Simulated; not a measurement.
# AlN (P6_3mc): Al_N, q = −1

Wanted: the geometry of Al_N at charge −1 in AlN (P6_3mc), and the states that it brings. We take a cell of 72 host atoms with 1 N taken out and 1 Al put in.

Calculated with an electronic-structure code; plane-wave PAW DFT, r2SCAN; relaxation and single points of a defect supercell at fixed charge in a uniform background.

### Step 1. Set-up

The cell holds 72 atoms: 37 Al and 35 N. Cell: a = 9.320 Å, b = 9.320 Å, c = 9.956 Å, α = 90.0°, β = 90.0°, γ = 120.0°. It derives from AlN (space group P6_3mc). Nearest the centre at fractional (0.556, 0.444, 0.440): Al35 at 0.00 Å, Al26 at 1.89 Å, Al58 at 1.89 Å, Al34 at 1.89 Å, Al33 at 1.90 Å, N28 at 3.07 Å, N32 at 3.07 Å, N60 at 3.07 Å. The cell carries charge −1.

Structure file:

```xyz
72
Lattice="9.3196 0.0000 0.0000 -4.6598 8.0710 0.0000 0.0000 0.0000 9.9565" Properties=species:S:1:pos:R:3 pbc="T T T"
Al    1.5533    0.8968    2.4852
Al    0.0000    1.7936    4.9743
N     1.5533    0.8968    4.3848
N     0.0000    1.7936    1.8957
Al    1.5533    0.8968    7.4634
Al    0.0000    1.7936    9.9525
N     1.5533    0.8968    9.3631
N     0.0000    1.7936    6.8739
Al    0.0000    3.5871    2.4852
Al   -1.5533    4.4839    4.9743
N     0.0000    3.5871    4.3848
N    -1.5533    4.4839    1.8957
Al    0.0000    3.5871    7.4634
Al   -1.5533    4.4839    9.9525
N     0.0000    3.5871    9.3631
N    -1.5533    4.4839    6.8739
Al   -1.5533    6.2774    2.4852
Al   -3.1065    7.1742    4.9743
N    -1.5533    6.2774    4.3848
N    -3.1065    7.1742    1.8957
Al   -1.5533    6.2774    7.4634
Al   -3.1065    7.1742    9.9525
N    -1.5533    6.2774    9.3631
N    -3.1065    7.1742    6.8739
Al    4.6598    0.8968    2.4852
Al    3.1065    1.7936    4.9743
N     4.6598    0.8968    4.3848
N     3.1065    1.7936    1.8957
Al    4.6598    0.8968    7.4634
Al    3.1065    1.7936    9.9525
N     4.6598    0.8968    9.3631
N     3.1065    1.7936    6.8739
Al    3.1065    3.5871    2.4852
Al    1.5533    4.4839    4.9743
Al    3.1065    3.5871    4.3848
N     1.5533    4.4839    1.8957
Al    3.1065    3.5871    7.4634
Al    1.5533    4.4839    9.9525
N     3.1065    3.5871    9.3631
N     1.5533    4.4839    6.8739
Al    1.5533    6.2774    2.4852
Al    0.0000    7.1742    4.9743
N     1.5533    6.2774    4.3848
N     0.0000    7.1742    1.8957
Al    1.5533    6.2774    7.4634
Al    0.0000    7.1742    9.9525
N     1.5533    6.2774    9.3631
N     0.0000    7.1742    6.8739
Al    7.7663    0.8968    2.4852
Al    6.2130    1.7936    4.9743
N     7.7663    0.8968    4.3848
N     6.2130    1.7936    1.8957
Al    7.7663    0.8968    7.4634
Al    6.2130    1.7936    9.9525
N     7.7663    0.8968    9.3631
N     6.2130    1.7936    6.8739
Al    6.2130    3.5871    2.4852
Al    4.6598    4.4839    4.9743
N     6.2130    3.5871    4.3848
N     4.6598    4.4839    1.8957
Al    6.2130    3.5871    7.4634
Al    4.6598    4.4839    9.9525
N     6.2130    3.5871    9.3631
N     4.6598    4.4839    6.8739
Al    4.6598    6.2774    2.4852
Al    3.1065    7.1742    4.9743
N     4.6598    6.2774    4.3848
N     3.1065    7.1742    1.8957
Al    4.6598    6.2774    7.4634
Al    3.1065    7.1742    9.9525
N     4.6598    6.2774    9.3631
N     3.1065    7.1742    6.8739
```

The host's dielectric constants go in as inputs: (4.49, 4.49, 4.72) for the electrons alone, (8.15, 8.15, 9.65) with the ions, computed on the host (DFPT, PBEsol, on the r2SCAN cell), and a cell off the functional's own equilibrium shifts the ionic part.

The cell's shortest repeat is 9.3 Å.

Spin is on, and the cell's moment is fixed at 1 μB.

### Step 2. Geometry, r2SCAN

Random displacements of about 0.05 Å break the site symmetry at the start, so that the relaxation can reach a distorted minimum if there is one. Forces are taken at one point at (¼, ¼, ¼). The cell holds 1 electron more than the neutral one, with a uniform background that keeps it neutral on the whole. The electron count is odd, so at least one spin is unpaired; this run locks the moment at 1 μB.

Input file qm1_M1.relax/input.yaml:

```yaml
crystal:
  lattice:
    - [3.10652185, 3.0e-08, 0.0]
    - [-1.55326095, 2.69032682, 0.0]
    - [0.0, 0.0, 4.97823886]
  atoms:
    - { symbol: Al, position: [0.66666667, 0.33333333, 0.49920333] }
    - { symbol: Al, position: [0.33333333, 0.66666667, 0.99920333] }
    - { symbol: "N", position: [0.66666667, 0.33333333, 0.88079667] }
    - { symbol: "N", position: [0.33333333, 0.66666667, 0.38079667] }
  supercell: [3, 3, 2]
  defects: [{ substitution: { at: 34, symbol: Al } }]
total_charge: -1
basis:
  ecutwfc: 500
  xc_grid: 2
hamiltonian:
  xc: r2scan
  pseudopotentials: { kind: paw, paw: { folder: soft_1 } }
kpoints:
  mp_grid: { grid: [1, 1, 1], shift: [0.25, 0.25, 0.25] }
magnetization:
  spin_polarized: true
  initial_magnetization: 1
  spin_locking: { lock_magnetization: hard }
scf:
  occupations: { method: fixed }
  max_iter: 80
output:
  forces: true
  charged_corrections: { epsilon: [4.49, 4.49, 4.72], static_epsilon: [8.15, 8.15, 9.65] }
relax:
  f_tol: 0.02
  max_steps: 80
  random_displacement: { amplitude: 0.05, seed: 269 }
checkpoint:
  write: "../qm1_M1.relax.run"
  compress: false
  write_wavefunctions: true
  write_every: 100000
```

Run with:

```bash
dft run input.yaml --threads 4 --pin off --max-ram 7536MiB --backend cpu --events-out ev --progress --plain --runs-dir out
```

Numbers of over 12 decimals in the logs are rounded to 6 here.

What it wrote:

```text
[... repeated set-up lines and file paths are left out, and long positions are rounded to six places ...]
Warning: This run holds its total moment fixed (magnetization.spin_locking.lock_magnetization: hard) and mixes its density by anderson or broyden (scf.mixing.algorithm, typed or taken by auto). [...]
Engine: dft, aarch64-unknown-linux-gnu
Pseudopotentials: kind: paw
Pseudopotential: Al, paw, valence charge 3, recommended cutoff 500 eV (meta_gga), soft_1/Al.paw
Pseudopotential: N, paw, valence charge 5, recommended cutoff 500 eV (meta_gga), soft_1/N.paw
Functional definition: r2SCAN
  parameter k0 = 0.174
  parameter k1 = 0.065
  parameter a1 = 4.9479
  exchange = r2scan_x(k0 = k0, k1 = k1, a1 = a1)
  correlation = r2scan_c
Crystal: 72 atoms, lattice volume = 748.907 Å³
Basis set: ecut = 500 eV, 18913 PW (Γ), exchange–correlation on 144×144×150 points (8 copies of the dense FFT grid, shifted against one another)
Bands: 216, of which v1, the nominal top of the filled ones, is band 144 counted from 1 (143 counted from 0)
Symmetry: 1 space group operations
k-points: 1
Non-local potential: Al, projectors of the file, l = 0: 2, l = 1: 2, l = 2: 1
Non-local potential: N, projectors of the file, l = 0: 2, l = 1: 2, l = 2: 1
PAW form: soft (Blöchl's): semilocal exchange-correlation on the pseudo side does not see the compensation charge
PAW frozen core: Al, regenerated for the run's functional (the file was generated under x = pbe(κ = 0.804, μ = 0.219515), c = pbe(β = 0.066725))
PAW frozen core: N, regenerated for the run's functional (the file was generated under x = pbe(κ = 0.804, μ = 0.219515), c = pbe(β = 0.066725))
PAW one-centre angular grid: Al, 302 points (default); XC on 160 Gauss nodes
PAW one-centre angular grid: N, 302 points (default); XC on 160 Gauss nodes
Initial density: superposition of atomic densities (chi_scale 0.1, normalization cell, long waves kept (reshape's long-wave potential 0.37 eV rms))
Starting moments: Σ|m| = 1 μB on 72 of 72 sites
Initial wavefunctions: pseudopotential atomic-orbital guess
Functional: x = r2scan, c = r2scan; τ floored in thin density (d = 2e-4 eV/Å³)
SCF iter   1: F=—  HF=-33584.301824 eV  |F-HF|=—  |Δ(HF+E_count)|=         —  Δρ=6.38e-2 (↑6.38e-2 ↓6.33e-2)  dr2=1.58e2  dr2_τ=4.45e0  dr2_m=8.22e-2  M=1.000 μB ∫|m|=1.007 μB  β_m=1.20  ethr=3.10e-3  ⟨swp⟩=5.0  Hψ=1424  notcnv=0  defer=140
preconditioner: auto → Resta (q_TF=auto, 2.325 Å⁻¹)  ε∞=3.4  [insulator: Δε(μ)=0.316 eV  Ē_g=14.907 eV  n_scr=156 (ndim 8)  ℏωp=23.0 eV  f_vac=0.000  ε∞_Penn≈3.4]
spin=Collinear: Resta preconditioning applied to the charge; magnetization (m = ρ↑ − ρ↓) channel mixes plain (no charge-response kernel on spin).
SCF iter   2: F=—  HF=-33554.427761 eV  |F-HF|=—  |Δ(HF+E_count)|=    2.99e1  Δρ=3.41e-2 (↑3.40e-2 ↓3.41e-2)  dr2=4.74e1  dr2_τ=3.25e-1  dr2_m=6.39e-3  M=1.000 μB ∫|m|=1.193 μB  β_m=1.20  ethr=3.10e-3  ⟨swp⟩=3.0  Hψ=750  notcnv=0  defer=140  κ⁻¹=1.0e0(r=1)
SCF iter   3: F=—  HF=-33549.151080 eV  |F-HF|=—  |Δ(HF+E_count)|=    5.28e0  Δρ=1.72e-2 (↑1.71e-2 ↓1.72e-2)  dr2=6.57e0  dr2_τ=5.71e-2  dr2_m=1.66e-3  M=1.000 μB ∫|m|=1.351 μB  β_m=1.20  ethr=3.10e-3  ⟨swp⟩=3.0  Hψ=912  notcnv=0  defer=137  κ⁻¹=6.7e-2(r=2)
SCF iter   4: F=—  HF=-33549.515716 eV  |F-HF|=—  |Δ(HF+E_count)|=   3.65e-1  Δρ=1.10e-2 (↑1.10e-2 ↓1.10e-2)  dr2=1.97e0  dr2_τ=2.65e-2  dr2_m=8.72e-4  M=1.000 μB ∫|m|=1.285 μB  β_m=1.20  ethr=2.29e-3  ⟨swp⟩=2.0  Hψ=459  notcnv=0  defer=139  κ⁻¹=9.1e-3(r=3)
SCF iter   5: F=—  HF=-33549.619440 eV  |F-HF|=—  |Δ(HF+E_count)|=   1.04e-1  Δρ=2.17e-3 (↑2.05e-3 ↓2.17e-3)  dr2=1.29e-1  dr2_τ=1.20e-3  dr2_m=4.97e-4  M=1.000 μB ∫|m|=1.212 μB  β_m=1.20  ethr=6.85e-4  ⟨swp⟩=3.0  Hψ=529  notcnv=0  defer=141  κ⁻¹=2.0e-4(r=4)
SCF iter   6: F=—  HF=-33549.624813 eV  |F-HF|=—  |Δ(HF+E_count)|=   5.37e-3  Δρ=7.54e-4 (↑6.92e-4 ↓7.54e-4)  dr2=1.27e-2  dr2_τ=1.41e-4  dr2_m=4.69e-4  M=1.000 μB ∫|m|=1.238 μB  β_m=1.20  ethr=4.49e-5  ⟨swp⟩=3.0  Hψ=672  notcnv=0  defer=141  κ⁻¹=6.0e-5(r=5)
SCF iter   7: F=—  HF=-33549.626961 eV  |F-HF|=—  |Δ(HF+E_count)|=   2.15e-3  Δρ=3.73e-4 (↑3.73e-4 ↓3.61e-4)  dr2=3.01e-3  dr2_τ=2.52e-5  dr2_m=3.69e-5  M=1.000 μB ∫|m|=1.223 μB  β_m=1.20  ethr=4.41e-6  ⟨swp⟩=3.0  Hψ=527  notcnv=0  defer=141  κ⁻¹=2.3e-5(r=6)
SCF iter   8: F=—  HF=-33549.626773 eV  |F-HF|=—  |Δ(HF+E_count)|=   1.88e-4  Δρ=1.73e-4 (↑1.71e-4 ↓1.73e-4)  dr2=6.91e-4  dr2_τ=8.85e-6  dr2_m=1.84e-5  M=1.000 μB ∫|m|=1.214 μB  β_m=1.20  ethr=1.05e-6  ⟨swp⟩=2.0  Hψ=653  notcnv=0  defer=141  κ⁻¹=5.1e-6(r=7)
SCF iter   9: F=—  HF=-33549.626951 eV  |F-HF|=—  |Δ(HF+E_count)|=   1.79e-4  Δρ=1.05e-4 (↑8.66e-5 ↓1.05e-4)  dr2=2.34e-4  dr2_τ=1.71e-6  dr2_m=4.84e-6  M=1.000 μB ∫|m|=1.216 μB  β_m=1.20  ethr=2.41e-7  ⟨swp⟩=2.0  Hψ=520  notcnv=0  defer=141  κ⁻¹=1.1e-6(r=8)
SCF iter  10: F=—  HF=-33549.626997 eV  |F-HF|=—  |Δ(HF+E_count)|=   4.60e-5  Δρ=6.99e-5 (↑5.78e-5 ↓6.99e-5)  dr2=1.05e-4  dr2_τ=6.73e-7  dr2_m=2.36e-6  M=1.000 μB ∫|m|=1.218 μB  β_m=1.20  ethr=8.16e-8  ⟨swp⟩=2.5  Hψ=521  notcnv=0  defer=141  κ⁻¹=6.8e-7(r=8)
SCF iter  11: F=—  HF=-33549.627023 eV  |F-HF|=—  |Δ(HF+E_count)|=   2.55e-5  Δρ=3.98e-5 (↑3.36e-5 ↓3.98e-5)  dr2=3.59e-5  dr2_τ=2.01e-7  dr2_m=3.51e-7  M=1.000 μB ∫|m|=1.216 μB  β_m=1.20  ethr=3.66e-8  ⟨swp⟩=2.5  Hψ=629  notcnv=0  defer=141  κ⁻¹=1.5e-6(r=8)
SCF iter  12: F=—  HF=-33549.627026 eV  |F-HF|=—  |Δ(HF+E_count)|=   3.41e-6  Δρ=2.16e-5 (↑2.01e-5 ↓2.16e-5)  dr2=1.23e-5  dr2_τ=6.84e-8  dr2_m=1.36e-7  M=1.000 μB ∫|m|=1.216 μB  β_m=1.20  ethr=1.25e-8  ⟨swp⟩=2.0  Hψ=519  notcnv=0  defer=141  κ⁻¹=1.6e-6(r=8)
SCF iter  13: F=—  HF=-33549.627026 eV  |F-HF|=—  |Δ(HF+E_count)|=   9.51e-8  Δρ=6.12e-6 (↑6.12e-6 ↓5.02e-6)  dr2=6.44e-7  dr2_τ=8.79e-9  dr2_m=7.07e-8  M=1.000 μB ∫|m|=1.216 μB  β_m=1.20  ethr=3.48e-9  ⟨swp⟩=3.5  Hψ=1083  notcnv=0  κ⁻¹=9.4e-6(r=8)
SCF iter  14: F=-33549.627026 eV  HF=-33549.627026 eV  |F-HF|=5.59e-8  |Δ(HF+E_count)|=   4.15e-8  Δρ=3.63e-6 (↑2.74e-6 ↓3.63e-6)  dr2=1.99e-7  dr2_τ=2.28e-9  dr2_m=2.24e-8  M=1.000 μB ∫|m|=1.216 μB  ethr=2.24e-10  ⟨swp⟩=3.0  Hψ=838  notcnv=0
SCF 1 converged in 14 iterations: F = -33549.627026 eV  dr2 = 1.99e-7
  greatest PAW one-centre occupation: 0.804 electrons in one spin orbital (limit 2), on the N atom at site 27 (counted from 0), in its partial waves of l = 0
relax step   1: F+E_penalty+E_count = -33549.62702598 eV  Δ(F+E_penalty+E_count) = +0.000e0 eV  max|allowed force component| = 1.067e1 eV/Å  Δτ_max = 0.0000 Å  (14 SCF iters, dr2 threshold 1.00e-5 eV, accepted)
[... the SCF cycles and remarks between the steps are left out from here to the last step ...]
[...]
SCF iter   4: F=—  HF=-33559.384970 eV  |F-HF|=—  |Δ(HF+E_count)|=   7.56e-6  Δρ=3.97e-5 (↑3.97e-5 ↓3.46e-5)  dr2=4.93e-5  dr2_τ=1.27e-7  dr2_m=1.88e-7  M=1.000 μB ∫|m|=1.250 μB  β_m=1.20  ethr=7.50e-8  ⟨swp⟩=2.5  Hψ=523  notcnv=0  defer=128  κ⁻¹=1.6e-2(r=3)
SCF iter   5: F=—  HF=-33559.384431 eV  |F-HF|=—  |Δ(HF+E_count)|=   5.38e-4  Δρ=9.63e-6 (↑9.63e-6 ↓9.09e-6)  dr2=2.69e-6  dr2_τ=1.71e-8  dr2_m=1.13e-7  M=1.000 μB ∫|m|=1.250 μB  β_m=1.20  ethr=1.72e-8  ⟨swp⟩=2.0  Hψ=521  notcnv=0  defer=128  κ⁻¹=1.4e-3(r=4)
SCF iter   6: F=—  HF=-33559.384432 eV  |F-HF|=—  |Δ(HF+E_count)|=   8.80e-7  Δρ=5.57e-6 (↑4.75e-6 ↓5.57e-6)  dr2=7.77e-7  dr2_τ=4.43e-9  dr2_m=2.42e-8  M=1.000 μB ∫|m|=1.250 μB  β_m=1.20  ethr=9.36e-10  ⟨swp⟩=2.5  Hψ=522  notcnv=0  defer=128  κ⁻¹=8.8e-4(r=5)
SCF iter   7: F=—  HF=-33559.384432 eV  |F-HF|=—  |Δ(HF+E_count)|=   2.49e-7  Δρ=3.25e-6 (↑2.87e-6 ↓3.25e-6)  dr2=2.88e-7  dr2_τ=1.24e-9  dr2_m=1.91e-9  M=1.000 μB ∫|m|=1.250 μB  β_m=1.20  ethr=2.71e-10  ⟨swp⟩=2.0  Hψ=521  notcnv=0  defer=128  κ⁻¹=1.0e-4(r=6)
SCF iter   8: F=—  HF=-33559.384433 eV  |F-HF|=—  |Δ(HF+E_count)|=   8.60e-8  Δρ=1.17e-6 (↑1.17e-6 ↓1.07e-6)  dr2=3.29e-8  dr2_τ=2.04e-10  dr2_m=5.77e-10  M=1.000 μB ∫|m|=1.250 μB  β_m=1.20  ethr=3.48e-11  ⟨swp⟩=2.0  Hψ=1246  notcnv=0  κ⁻¹=1.6e-5(r=7)
SCF iter   9: F=-33559.384433 eV  HF=-33559.384433 eV  |F-HF|=1.87e-9  |Δ(HF+E_count)|=   1.53e-8  Δρ=4.91e-7 (↑4.91e-7 ↓4.69e-7)  dr2=6.45e-9  dr2_τ=3.38e-11  dr2_m=1.00e-10  M=1.000 μB ∫|m|=1.250 μB  ethr=1.15e-11  ⟨swp⟩=3.0  Hψ=839  notcnv=0
SCF 10 converged in 9 iterations: F = -33559.384433 eV  dr2 = 6.45e-9
relax step  10: F+E_penalty+E_count = -33559.38443258 eV  Δ(F+E_penalty+E_count) = -4.007e-4 eV  max|allowed force component| = 1.857e-2 eV/Å  Δτ_max = 0.0084 Å  (9 SCF iters, accepted)
NSCF: frozen V_eff on 1 k-points
the band table was solved once a step of the walk had ended and its energy, with any forces and stress, was formed, with the checks that follow a solve (2325 applications of the Hamiltonian). They found nothing against the state; [...]
iter 1 solved again at ethr=2.25e-12 eV; its pass at ethr=3.10e-3 eV (dr2=6.46e-9 eV) is discarded
SCF iter   1: F=—  HF=-33559.384433 eV  |F-HF|=—  |Δ(HF+E_count)|=         —  Δρ=4.91e-7 (↑4.91e-7 ↓4.70e-7)  dr2=6.46e-9  dr2_τ=3.40e-11  dr2_m=9.92e-11  M=1.000 μB ∫|m|=1.250 μB  β_m=1.20  ethr=2.25e-12  ⟨swp⟩=1.5  Hψ=1340  notcnv=0
SCF iter   2: F=-33559.384433 eV  HF=-33559.384433 eV  |F-HF|=1.31e-9  |Δ(HF+E_count)|=   1.78e-9  Δρ=3.51e-7 (↑3.51e-7 ↓3.44e-7)  dr2=3.38e-9  dr2_τ=1.44e-11  dr2_m=2.22e-11  M=1.000 μB ∫|m|=1.250 μB  ethr=2.25e-12  ⟨swp⟩=2.5  Hψ=688  notcnv=0
SCF 11 converged in 2 iterations: F = -33559.384433 eV  dr2 = 3.38e-9
NSCF: frozen V_eff on 1 k-points
the band table was solved once a step of the walk had ended and its energy, with any forces and stress, was formed, with the checks that follow a solve (1541 applications of the Hamiltonian). They found nothing against the state; [...]
SCF converged after 2 iterations
Stability not checked: this state was not tested for a lower state beside it, because the mixer in use, unlike msr1, does not test its closes by its own steps (another_mixer; see scf.mixing.algorithm and scf.lower_state_search)
Magnetization: 1.0000 μB (144.0000 up, 143.0000 down)
Absolute magnetization: 1.2615 μB (∫|ρ↑−ρ↓|, with the PAW one-centre terms)
Spin contamination: 0.0167 ħ² per cell (⟨S²⟩ above its minimum at these occupations)
Per-site moments (μB) at R_I (Å): [(9.74501989033596e-5, 0.778696), (-0.000141063, 0.774024), (-0.00461673, 0.749819), [... 69 left out ...]
Free energy (F): -33559.384433 eV
Harris-Foulkes:  -33559.384433 eV  (|F-HF|=1.31e-9)
Internal energy: -33559.384433 eV  (E = F + TS)
E sigma→0 (E₀):  -33559.384433 eV
Fermi energy:    9.962674 (↑ 9.829624, ↓ 9.962674) eV
--- Per-component energies (eV) ---
  E_band       = 451.310113
  E_kinetic    = 5611.999134
  E_local      = -7570.623505  (includes V_loc(G=0)·N_el)
  E_nonlocal   = 1558.992293
  E_hartree    = 2858.345606
  E_xc         = -3459.729091
  E_vxc        = -4215.181991  (∫ρ·V_xc dr)
  E_paw        = -22130.444828  (= ΣΔE_a)
  E_vpaw       = -874.279673  (= ΣTr[D̂ρ^β])
  E_aug_tail   = 0.000276  (compensation charges beyond the density's cutoff)
  E_vtau       = 223.712344  (kinetic-family band-sum trace: ∫τ·v_τ [+ j·A + Jᵃ·Aᵃ] dr)
  E_ewald      = -10424.665550
  E_core_change = -3.258768  (= ΣΔE_core)
  E_smearing   = -0.000000  (= −TS)
  E_closure    = -0.000000  (closes the sum)
  E_deformation_potential = -17.427719  (in the stress; not in F)
  Σ components = -33559.384433   (vs F -33559.384433, Δ=0.00e0)
--- Forces (eV/Å), atoms counted from 1 ---
  atom   1  Al     0.00097468    -0.00194605    -0.00356589
  atom   2  Al    -0.00034508     0.00598052    -0.00120824
  [... 23 atoms left out ...]
  atom  26  Al     0.01344732     0.00434246     0.01128394
  [... 1 atom left out ...]
  atom  28  N      0.00181507     0.00138692     0.00063019
  [... 3 atoms left out ...]
  atom  32  N     -0.00435055    -0.00347376    -0.00099611
  atom  33  Al    -0.01117430     0.01403662    -0.00381500
  atom  34  Al    -0.00124144     0.00632634    -0.01794676
  atom  35  Al    -0.00676994    -0.00521985    -0.00154506
  [... 4 atoms left out ...]
  atom  40  N     -0.00301484    -0.00005746     0.00894264
  [... 17 atoms left out ...]
  atom  58  Al     0.00279446    -0.01051565     0.00184532
  [... 1 atom left out ...]
  atom  60  N      0.00205428    -0.00173561    -0.00097836
  [... 3 atoms left out ...]
  atom  64  N     -0.00075049     0.00357272    -0.00944413
  [... 8 atoms left out ...]
  max |Σ_I F_I| component: 4.53e-2 eV/Å
--- Charged-cell corrections in eV (Makov–Payne, q = -1.000 e, ε = [8.150, 8.150, 9.650]) ---
  F (periodic)     = -33559.384433  (uncorrected; the corrections below are reported, never added to it)
  E_corr1          = +0.262777  (monopole, q²α_M/2ε̄L, of the cell on which ε is isotropic)
  F Makov-Payne    = -33559.121655  (F + E_corr1; no measured alignment; for a localised charge, not one spread in a band: unchecked)
  no potential alignment in this run, which stands beside a crystal: run the host's input off dft write-host-input, and read the two finished runs by dft place-levels (neither reads a slab, a wire or a sheet, whose cell leaves a vacuum)
--- Band table (eV) ---
  k-point 0 ↑: bands = ["-8.8081", "-8.5170", "-8.4342", "-8.3114", [... 208 left out ...] "17.9419", "18.0406", "18.1246", "18.3240"]
  k-point 0 ↓: bands = ["-8.8020", "-8.5073", "-8.4300", "-8.3011", [... 208 left out ...] "17.9767", "18.0751", "18.1791", "18.3702"]
--- Relaxed structure (10 steps of the walk, 8 accepted, 0 SCFs on fresh bases) ---
  F+E_penalty+E_count = -33559.38443258 eV   max|allowed force component| = 1.857e-2 eV/Å
  atoms:
    - { symbol: Al, position: [0.225895, 0.112302, 0.250287] }
    - { symbol: Al, position: [0.112372, 0.222426, 0.499183] }
    [... 23 atoms left out ...]
    - { symbol: Al, position: [0.421019, 0.190888, 0.516339] }
    [... 1 atom left out ...]
    - { symbol: N, position: [0.437733, 0.208228, 0.170460] }
    [... 3 atoms left out ...]
    - { symbol: N, position: [0.437064, 0.207961, 0.705648] }
    - { symbol: Al, position: [0.557057, 0.441927, 0.195475] }
    - { symbol: Al, position: [0.429459, 0.568991, 0.519276] }
    - { symbol: Al, position: [0.556953, 0.442871, 0.423387] }
    [... 4 atoms left out ...]
    - { symbol: N, position: [0.438088, 0.560821, 0.706109] }
    [... 17 atoms left out ...]
    - { symbol: Al, position: [0.808656, 0.578118, 0.516559] }
    [... 1 atom left out ...]
    - { symbol: N, position: [0.790795, 0.561235, 0.170394] }
    [... 3 atoms left out ...]
    - { symbol: N, position: [0.791286, 0.562120, 0.705873] }
    [... 8 atoms left out ...]
```

Elapsed: 5.5 min, on 4 threads of Arm Neoverse V1, shared host; peak memory 2.6 GiB; 22 min of CPU time.

Relaxation path:

| step | energy less that of the first step (eV) | largest force component (eV/Å) |
| --- | --- | --- |
| 1 | 0.0000 | 10.6659 |
| 2 | -6.5411 | 4.2190 |
| 3 | -9.3390 | 0.9147 |
| 4 | -9.6084 | 0.7826 |
| 5 | -9.7206 | 0.2888 |
| 6 | -9.5259 | 0.9870 |
| 7 | -9.7511 | 0.0972 |
| 8 | -9.7292 | 0.2929 |
| 9 | -9.7570 | 0.0246 |
| 10 | -9.7574 | 0.0186 |

Relaxation steps 6, 8 were tried and not accepted.

The atoms that moved most (Å, from the sites as typed, ahead of the random displacement, the mean shift of all atoms taken out):

| atom | dx | dy | dz | length |
| --- | --- | --- | --- | --- |
| Al33 | 0.027 | -0.016 | -0.539 | 0.540 |
| Al58 | 0.184 | 0.186 | 0.169 | 0.312 |
| Al26 | -0.071 | -0.249 | 0.167 | 0.308 |
| Al34 | -0.201 | 0.113 | 0.196 | 0.302 |
| N60 | 0.096 | 0.050 | -0.199 | 0.227 |
| N28 | 0.004 | -0.109 | -0.199 | 0.226 |
| Al37 | 0.006 | -0.002 | -0.223 | 0.223 |
| N64 | 0.097 | 0.057 | 0.154 | 0.191 |

The largest force component ends at 0.0186 eV/Å, within the tolerance of 0.02 eV/Å. The energy fell by 9.76 eV, counted from the randomly displaced start.

Neighbours of Al35 at the end:

| atom | distance (Å) |
| --- | --- |
| Al58 | 2.235 |
| Al26 | 2.236 |
| Al34 | 2.259 |
| Al33 | 2.269 |
| Al37 | 3.025 |
| N36 | 3.120 |
| N59 | 3.124 |
| N27 | 3.126 |
| N60 | 3.148 |
| N28 | 3.151 |
| N43 | 3.180 |
| N11 | 3.186 |

[end of part 1 of 2]

[Logs are printed without paths, hosts, clocks, repeated set-up lines and the standing remarks that a program may print on its own settings, such as how far it seeks lower states.]

[Hosts, paths, dates, database ids (printed as entryN), source tags and the programs' standing remarks are cut or masked in the printed files.]

[A defect's name tells the site on which it was built; relaxed atoms can leave that site.]

[For some hosts the program warned that the k-mesh of the response run may be too coarse for force constants and the static dielectric constant; such warnings are not shown here.]
